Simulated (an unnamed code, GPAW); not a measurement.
# Polarisability and absorbance of two-dimensional TiSeS (model structure), part 2 of 2

Aim: how much light one layer of TiSeS (model structure) absorbs, and at which energies. The structure is a model built here, which may or may not match a known phase. The cell is first relaxed with the unnamed code.

GPAW 26.7.0; DFT, PBE, plane-wave PAW (GPAW data sets), scalar-relativistic, RPA, optical limit.

So far: Set-up; Relaxation.

### Step 3. Ground state

First the ground state: is it a metal or has it a gap?

This step: DFT, PBE, plane-wave PAW (GPAW data sets), scalar-relativistic, ground state (GPAW 26.7.0).

The cell differs from the one that the last finished run ended in (c 29.611 → 18.803 Å).

gs.py

```python
from ase import Atoms
from ase.dft.bandgap import bandgap
from gpaw import GPAW, PW, FermiDirac

atoms = Atoms(['Se', 'Ti', 'S'],
              cell=[[3.468972018693, 0.000000002814, 0.000000000000],
                    [-1.734486011784, 3.004217891798, 0.000000000000],
                    [0.000000000000, 0.000000000000, 18.803164280000]],
              scaled_positions=[[0.666666666667, 0.333333333333, 0.579086738300],
                                [0.000000000000, 1.000000000000, 0.492326804700],
                                [0.333333333333, 0.666666666667, 0.420913261700]],
              pbc=[True, True, False])
atoms.calc = GPAW(mode=PW(500), xc='PBE', kpts={'size': (7, 7, 1), 'gamma': True},
                  occupations=FermiDirac(0.05), maxiter=150, txt='gs.txt')
print('energy (eV)', atoms.get_potential_energy())
print('Fermi level (eV)', atoms.calc.get_fermi_level())
print('valence electrons', atoms.calc.get_number_of_electrons())
print('gap (eV)', bandgap(atoms.calc, output=None)[0])
print('direct gap (eV)', bandgap(atoms.calc, direct=True, output=None)[0])
atoms.calc.write('gs.gpw')
```

The run is started by

```bash
OMP_NUM_THREADS=1 python gs.py
```

Numbers of over 12 decimals in the logs are rounded to 6 here.

Log:

```text
__  _  _
 | _ |_)|_||  |
 |__||  | ||/\| - 26.7.0

Versions:
  Python: 3.12.14
  ASE:    3.29.0
  Numpy:  2.5.5
  Scipy:  1.18.1
  Libxc:  7.0.0

Input parameters:
  mode=PW(ecut=500.0),
  kpts=MonkhorstPack(size=(7, 7, 1), gamma=True),
  maxiter=150,
  occupations=Occupations(name='fermi-dirac', width=0.05, fixmagmom=False),
  xc=XC(name='PBE')

Diagonalizing LCAO Hamiltonian
Converting LCAO to pw mode

                Se
        Ti

            S

Atoms  # Å, Bohr magnetons
|   | symbol |         x |        y |         z |    initial magnetic moments |
| 0 |     Se |  1.734486 | 1.001406 | 10.888663 | ( 0.0000,  0.0000,  0.0000) |
| 1 |     Ti | -1.734486 | 3.004218 |  9.257302 | ( 0.0000,  0.0000,  0.0000) |
| 2 |      S | -0.000000 | 2.002812 |  7.914501 | ( 0.0000,  0.0000,  0.0000) |

Unit cell  # Å
| periodic |         x |        y |         z |   lengths |     angles |
|      yes |  3.468972 | 0.000000 |  0.000000 |  3.468972 |  90.000000 |
|      yes | -1.734486 | 3.004218 |  0.000000 |  3.468972 |  90.000000 |
|       no |  0.000000 | 0.000000 | 18.803164 | 18.803164 | 120.000000 |

Number of symmetries: 6
Symmetry operations  # r_c * U_cc + t_c -> r_c
|   | kind |            matrix            |
| 0 |  σ   |  1, 1, 0,  0,-1, 0,  0, 0, 1 |
| 1 |  E   |  1, 0, 0,  0, 1, 0,  0, 0, 1 |
| 2 |  C3  |  0, 1, 0, -1,-1, 0,  0, 0, 1 |
| 3 |  σ   |  0,-1, 0, -1, 0, 0,  0, 0, 1 |
| 4 |  σ   | -1, 0, 0,  1, 1, 0,  0, 0, 1 |
| 5 |  C3  | -1,-1, 0,  1, 0, 0,  0, 0, 1 |

BZ-sampling:
  Number of BZ points: 49
  Number of IBZ points: 8

  Monkhorst-Pack size: [7, 7, 1]
  Monkhorst-Pack shift: [0, 0, 0]

K-points  # in reciprocal-cell coordinates
|   |                                coordinates |     weight |
| 0 | (  0.00000000,   0.00000000,   0.00000000) | 0.02040816 |
| 1 | (  0.14285714,   0.00000000,   0.00000000) | 0.12244898 |
| 2 | (  0.28571429,  -0.14285714,   0.00000000) | 0.12244898 |
| 3 | (  0.28571429,   0.00000000,   0.00000000) | 0.12244898 |
| 4 | (  0.42857143,  -0.14285714,   0.00000000) | 0.24489796 |
| 5 | (  0.42857143,   0.00000000,   0.00000000) | 0.12244898 |
| 6 | (  0.42857143,   0.28571429,   0.00000000) | 0.12244898 |
| 7 | (  0.42857143,   0.42857143,   0.00000000) | 0.12244898 |

Plane wave coefficients: 4997
Cutoff: 500.0 eV

Spin-components: 1 (collinear spins)
Bands:           19
Projectors:      16
Spin-degeneracy: 2
Datatype:        complex128

Parallelization:
  kpt:    1
  domain: 1
  band:   1

Density:
  Valence electrons: 24.0
  Components: 1
  Grid points: [18 18 98]
  Charge: 0.0  # |e|

Potential:
  Grid points: [18 18 98]

species:
  Se:
    name:    Selenium
    id:
    Z:       34.0
    valence: 6
    core:    28
    charge:  0.0  # [|e|]
    compensation charges:
      type: gauss
      rc: 0.27  # [Å]
      lmax: 2
    cutoffs:
      filter: 1.77  # [Å]
      core: 2.67  # [Å]
    projectors
    | kind |    occ | energy [eV] | rcut [Å] |
    |   4s |  2.000 |     -17.277 |    0.847 |
    |   4p |  4.000 |      -6.512 |    1.005 |
    |    s |        |       9.935 |    0.847 |
    |    p |        |      20.699 |    1.005 |
    |    d |        |       0.000 |    0.847 |

    Using partial waves for Se as LCAO basis

  Ti:
    name:    Titanium
    id:
    Z:       22.0
    valence: 12
    core:    10
    charge:  0.0  # [|e|]
    compensation charges:
      type: gauss
      rc: 0.38  # [Å]
      lmax: 2
    cutoffs:
      filter: 2.23  # [Å]
      core: 1.02  # [Å]
    projectors
    | kind |    occ | energy [eV] | rcut [Å] |
    |   3s |  2.000 |     -62.623 |    1.270 |
    |   4s |  2.000 |      -4.466 |    1.270 |
    |   3p |  6.000 |     -38.862 |    1.058 |
    |   4p |  0.000 |      -1.466 |    1.058 |
    |   3d |  2.000 |      -4.258 |    1.058 |
    |    d |        |      22.953 |    1.058 |

    Using partial waves for Ti as LCAO basis

  S:
    name:    Sulfur
    id:
    Z:       16.0
    valence: 6
    core:    10
    charge:  0.0  # [|e|]
    compensation charges:
      type: gauss
      rc: 0.24  # [Å]
      lmax: 2
    cutoffs:
      filter: 1.77  # [Å]
      core: 1.66  # [Å]
    projectors
    | kind |    occ | energy [eV] | rcut [Å] |
    |   3s |  2.000 |     -17.254 |    0.974 |
    |   3p |  4.000 |      -7.008 |    0.979 |
    |    s |        |       9.957 |    0.974 |
    |    p |        |      20.203 |    0.979 |
    |    d |        |       0.000 |    0.900 |

    Using partial waves for S as LCAO basis

Reference energy: -100185.166310  # eV

eigensolver:
  PPCG
  Converge bands: occupied
  niter=2

density mixing:
  MSR1-Mixer
  Pratt-step length: 0.05
  Maximum mixing coefficient: 0.75
  Old densities: 10
  SVD Regularization: 0.005
  Good broyden scale: 1.0
  Trust region scale: 1.0
  Backstep threshold: 4.0
  History deletion threshold: 6.0
  Fourier metric: weight=20.0, sigma=0.015

occupation numbers:
  Fermi-Dirac:
    width: 0.0500  # eV

poisson solver:
  ecut: 4000.0  # eV

xc functional:
  name: PBE with 2 nearest neighbor stencil

convergence criteria:
- Maximum [total energy] change in last 3 cyles: 0.0005 eV / valence electron
- Maximum integral of absolute [dens]ity change: 0.0001 electrons / valence electron
- Maximum integral of absolute [eigenst]ate change: 4e-08 eV^2 / valence electron
maximum number of iterations: 150

SCF iterations
|iter     |      energy | eigst |  dens |
|iter:   1||  -18.470754 | +0.05 |       |
|iter:   2||  -18.276570 | -1.79 | -1.07 |
|iter:   3||  -17.893216 | -1.52 | -1.14 |
|iter:   4||  -17.920718 | -1.90 | -1.47 |
|iter:   5||  -17.873352 | -2.11 | -1.60 |
|iter:   6||  -17.873675 | -3.14 | -1.87 |
|iter:   7||  -17.873022c| -4.02 | -2.58 |
|iter:   8||  -17.872999c| -4.82 | -3.05 |
|iter:   9||  -17.872997c| -5.47 | -3.43 |
|iter:  10||  -17.872997c| -5.92 | -4.16c|
|iter:  11||  -17.872997c| -6.42 | -4.76c|
|iter:  12||  -17.872998c| -6.80 | -5.37c|
|iter:  13||  -17.872998c| -7.24 | -5.95c|
|iter:  14||  -17.872998c| -7.50c| -6.33c|

Converged in 14 steps
Energy contributions relative to reference atoms: (reference = -100185.166310)

Energy contributions:
  Kinetic:          21.404318
  Coulomb:         -23.549412
  Zero:              0.052619
  External:          0.000000
  Xc:              -15.776321
  Entropy:          -0.008402
  Spinorbit:         0.000000
  ----------------------------
  Free energy:     -17.877199
  Extrapolated:    -17.872998

dipole moment: (-4.997254, -9.906095, 0.006337)  # |e|*Ang

Fermi level: -1.807
Eigenvalues  # (at kpt = [0.000, 0.000, 0.000])
| band index |      eig [eV] | occ [0-2] |
|          0 |       -59.501 |     2.000 |
|        ... |               |           |
|          2 |       -35.710 |     2.000 |
|          3 |       -35.710 |     2.000 |
|          4 |       -15.502 |     2.000 |
|          5 |       -14.455 |     2.000 |
|          6 |        -6.447 |     2.000 |
|          7 |        -4.515 |     2.000 |
|          8 |        -4.515 |     2.000 |
|          9 |        -3.400 |     2.000 |
|         10 |        -1.485 |     0.003 |
|         11 |        -1.485 |     0.003 |
|         12 |        -1.396 |     0.001 |
|         13 |        -1.396 |     0.001 |
|         14 |        -0.830 |     0.000 |
|         15 |         1.691 |     0.000 |
|         16 |         1.691 |     0.000 |
|         17 |         2.931 |     0.000 |
|         18 |         3.370 |     0.000 |

No gap
No difference between direct/indirect transitions
vacuum-level: 3.634  # V

--- standard output ---
energy (eV) -17.872998
Fermi level (eV) -1.807345
valence electrons 24.0
gap (eV) 0.0
direct gap (eV) 0.0
```

This step gave:

```
energy       : -17.87 eV
Fermi energy : -1.807 eV
electrons    : 24
```

There are states at the Fermi level within the smearing, so the occupations stay smeared and the carriers get a Drude term.

### Step 4. Bands for the response

The response needs many more empty bands than the density does.

This step: DFT, PBE, plane-wave PAW (GPAW data sets), scalar-relativistic, bands at fixed density (GPAW 26.7.0).

nscf.py

```python
from ase.dft.bandgap import bandgap
from gpaw import GPAW, FermiDirac

calc = GPAW('gs.gpw').fixed_density(kpts={'size': (19, 19, 1), 'gamma': True}, nbands=53, convergence={'bands': 47},
                                    occupations=FermiDirac(0.05), txt='nscf.txt')
print('gap (eV)', bandgap(calc, output=None)[0])
print('direct gap (eV)', bandgap(calc, direct=True, output=None)[0])
print('top band over the Fermi level (eV)', min(calc.get_eigenvalues(kpt=k)[46] for k in range(len(calc.get_ibz_k_points()))) - calc.get_fermi_level())
calc.write('full.gpw', mode='all')
```

The run is started by

```bash
OMP_NUM_THREADS=1 python nscf.py
```

Log:

```text
Diagonalizing LCAO Hamiltonian
Converting LCAO to pw mode
convergence criteria:
- Maximum integral of absolute [eigenst]ate change: 4e-08 eV^2 / valence electron
maximum number of iterations: 150

SCF iterations
|iter     |      energy | eigst |  dens |
|iter:   1||             | +3.47 |       |
|iter:   2||             | +2.07 |       |
|iter:   3||             | +1.18 |       |
|iter:   4||             | +0.11 |       |
|iter:   5||             | -0.91 |       |
|iter:   6||             | -1.81 |       |
|iter:   7||             | -2.63 |       |
|iter:   8||             | -3.42 |       |
|iter:   9||             | -4.13 |       |
|iter:  10||             | -4.80 |       |
|iter:  11||             | -5.40 |       |
|iter:  12||             | -5.93 |       |
|iter:  13||             | -6.40 |       |
|iter:  14||             | -6.80 |       |
|iter:  15||             | -7.21 |       |
|iter:  16||             | -7.55c|       |
SCF steps: 16
  __  _  _
 | _ |_)|_||  |
 |__||  | ||/\| - 26.7.0

Versions:
  Python: 3.12.14
  ASE:    3.29.0
  Numpy:  2.5.5
  Scipy:  1.18.1
  Libxc:  7.0.0

Input parameters:
  mode=PW(ecut=500.0),
  convergence={'bands': 47},
  gpts=array([18, 18, 98]),
  kpts=MonkhorstPack(size=(19, 19, 1), gamma=True),
  maxiter=150,
  nbands=53,
  occupations=Occupations(name='fermi-dirac', width=0.05, fixmagmom=False),
  parallel={},
  xc=XC(name='PBE')

--- standard output ---
gap (eV) 0.0
direct gap (eV) 0.0
top band over the Fermi level (eV) 17.359316
```

### Step 5. Dielectric function, RPA

Transitions between filled and empty bands, summed over the zone, give the optical response, so mesh, band count and broadening shape it.

The induced potential is part of this response.

This step: DFT, PBE, plane-wave PAW (GPAW data sets), scalar-relativistic, RPA, optical limit (GPAW 26.7.0).

df.py

```python
from gpaw.response.df import DielectricFunction

df = DielectricFunction('full.gpw', frequencies={'type': 'nonlinear', 'domega0': 0.03, 'omega2': 8},
                        ecut=60,
                        eta=0.1,
                        nbands=47,
                        truncation='2D',
                        rate=0.1,
                        txt='df.txt')
for direction in ['x', 'z']:
    df.get_polarizability(xc='RPA', direction=direction, filename=f'df_{direction}.csv')
```

The run is started by

```bash
OMP_NUM_THREADS=1 python df.py
```

Log:

```text
Using integrator: PointIntegrator
NonLinearFrequencyDescriptor(from 0.000 to 79.533 eV, 519 points)
Nonperiodic BCs:  [False False  True]
Using integrator: PointIntegrator
NonLinearFrequencyDescriptor(from 0.000 to 79.533 eV, 519 points)
Nonperiodic BCs:  [False False  True]
Using integrator: PointIntegrator

Calculating chi0 body with:
    Ground state adapter containing:
    Number of spins: 1
    Number of kpoints: 361
    Number of irreducible kpoints: 40
    Number of completely occupied states: 10
    Number of partially occupied states: 14

    Linear response parametrization:
    q_c: [0.0, 0.0, 0.0]
    Number of frequency points: 519
    Planewave cutoff: 60.0
    Number of bands: 47
    Number of planewaves: 203
    Broadening (eta): 0.1

Integrating chi0 body.

Symmetries of q_c:
    Direct symmetries (Uq -> q): 6
    Indirect symmetries (TUq -> q): 6
In total 12 allowed symmetries.

40 groups of equivalent kpoints. 88.919668% reduction.

Integral kind: spectral function

Calculating chi0 optical extensions with:
    Ground state adapter containing:
    Number of spins: 1
    Number of kpoints: 361
    Number of irreducible kpoints: 40
    Number of completely occupied states: 10
    Number of partially occupied states: 14

    Linear response parametrization:
    Number of frequency points: 519
    Planewave cutoff: 60.0
    Number of bands: 47
    Number of planewaves: 203
    Broadening (eta): 0.1
Integrating chi0 head and wings.

Symmetries of q_c:
    Direct symmetries (Uq -> q): 6
    Indirect symmetries (TUq -> q): 6
In total 12 allowed symmetries.

40 groups of equivalent kpoints. 88.919668% reduction.

Integral kind: spectral function wings

Calculating drude chi0 with:
    Number of frequency points:519
    Plasma frequency decay rate: 0.1 eV

    Ground state adapter containing:
    Number of spins: 1
    Number of kpoints: 361
    Number of irreducible kpoints: 40
    Number of completely occupied states: 10
    Number of partially occupied states: 14

Symmetries of q_c:
    Direct symmetries (Uq -> q): 6
    Indirect symmetries (TUq -> q): 6
In total 12 allowed symmetries.

40 groups of equivalent kpoints. 88.919668% reduction.

Integral kind: intraband
Plasma frequency:
[[1.27-0.j 0.  -0.j 0.  -0.j]
 [0.  -0.j 1.27-0.j 0.  -0.j]
 [0.  -0.j 0.  -0.j 0.  -0.j]]
```

Numbers from this step:

```
strongest absorbance peak : 3.940 eV
peak absorbance           : 11.90 %
```

The absorbance of the free sheet, E ∥ x has structure finer than the step of the table below, so its rows give means over 0.5 eV, whole bins alone (the curve runs from 0.305 to 15.0 eV). Peaks (eV: height): 1.25: 11.6, 1.52: 10.7, 3.94: 11.9, 4.61: 11.8, 5.51: 9.10, 7.67: 7.16, 10.17: 10.8.

The absorbance of the free sheet, E ∥ x by photon energy; means over each step:

```tsv
photon energy (eV)	absorbance of the free sheet, E ∥ x (%)
1.0	6.62
1.5	8.84
2.0	3.95
2.5	4.99
3.0	5.71
3.5	7.91
4.0	11.1
4.5	11.3
5.0	9.62
5.5	8.14
6.0	5.80
6.5	4.22
7.0	3.65
7.5	5.99
8.0	6.03
8.5	7.09
9.0	9.02
9.5	8.92
10.0	9.87
10.5	9.52
11.0	7.90
11.5	6.66
12.0	6.41
12.5	6.92
13.0	5.97
13.5	5.89
14.0	6.42
14.5	5.57
```

The Im polarisability per area has structure finer than the step of the table below, so its rows give means over 0.5 eV, whole bins alone (the curve runs from 0.305 to 15.0 eV). Peaks (eV: height): E ∥ x 0.88: 10.5, 1.21: 16.7, 3.94: 5.41; E ∥ z 8.09: 0.136, 12.18: 0.249.

Table of Im polarisability per area by photon energy; means over each step:

```tsv
photon energy (eV)	E ∥ x (Å)	E ∥ z (Å)
1.0	10.9	5.5e-4
1.5	10.5	0.00123
2.0	3.24	0.00220
2.5	3.29	0.00652
3.0	3.18	0.00673
3.5	3.86	0.00625
4.0	4.94	0.00921
4.5	4.46	0.00983
5.0	3.38	0.0108
5.5	2.54	0.0123
6.0	1.62	0.0222
6.5	1.07	0.0647
7.0	0.849	0.0574
7.5	1.33	0.0852
8.0	1.26	0.112
8.5	1.41	0.0972
9.0	1.73	0.0728
9.5	1.63	0.0682
10.0	1.72	0.110
10.5	1.58	0.139
11.0	1.23	0.152
11.5	0.977	0.189
12.0	0.898	0.221
12.5	0.937	0.217
13.0	0.769	0.201
13.5	0.729	0.189
14.0	0.771	0.179
14.5	0.640	0.180
```

The Re polarisability per area by photon energy:

```tsv
photon energy (eV)	E ∥ x (Å)	E ∥ z (Å)
0.5	3.67	0.367
1.0	7.69	0.368
1.5	-1.24	0.370
2.0	-0.0770	0.374
2.5	1.60	0.380
3.0	1.38	0.377
3.5	1.82	0.384
4.0	0.290	0.390
4.5	-0.239	0.396
5.0	-1.71	0.407
5.5	-1.23	0.420
6.0	-1.38	0.444
6.5	-0.817	0.444
7.0	-0.221	0.444
7.5	0.293	0.437
8.0	-0.114	0.464
8.5	0.360	0.407
9.0	0.0382	0.425
9.5	-0.375	0.461
10.0	-0.234	0.505
10.5	-0.815	0.493
11.0	-0.930	0.501
11.5	-0.778	0.510
12.0	-0.613	0.493
12.5	-0.645	0.434
13.0	-0.677	0.446
13.5	-0.593	0.452
14.0	-0.614	0.470
14.5	-0.649	0.529
```

### Step 6. What came out

- strongest absorbance peak: 3.94 eV
- peak absorbance: 11.9 %

In words: At this level (PBE, RPA) the TiSeS sheet is metallic or nearly so and absorbs 4.1 % of green light at normal incidence. In the base run the highest peak of the absorbance, the carriers’ rise at the lowest energies apart, is 11.9 % of normally incident light, at 3.94 eV (E ∥ x, up to 15 eV). The carriers' damping of 0.1 eV is typed, not computed; it shapes the response at the lowest energies. The run has no spin polarisation; magnetic order or correlation, untested here, could change the spectrum. The sum runs over mesh points, so small or evenly spaced maxima can still be ripples of the mesh. GPAW gives the polarisability directly, with the Coulomb interaction cut off across the sheet. In this version of GPAW the matrix elements of the optical limit are incomplete, which can lower ε − 1 by up to a tenth where first-row anions or d states rule, and shift it by more in d metals. GPAW's carrier term has the form −ωp²/(ω + i·rate)², which damps like twice the rate and fails at low energy, so the curves leave the lowest energies out.

[Machine, clock and banner lines and Python warnings are left out of the logs.]

[Logs are printed without paths, hosts, clocks, repeated set-up lines and the standing remarks that a program may print on its own settings, such as how far it seeks lower states.]

[Hosts, paths, dates, database ids (printed as entryN), source tags and the programs' standing remarks are cut or masked in the printed files.]
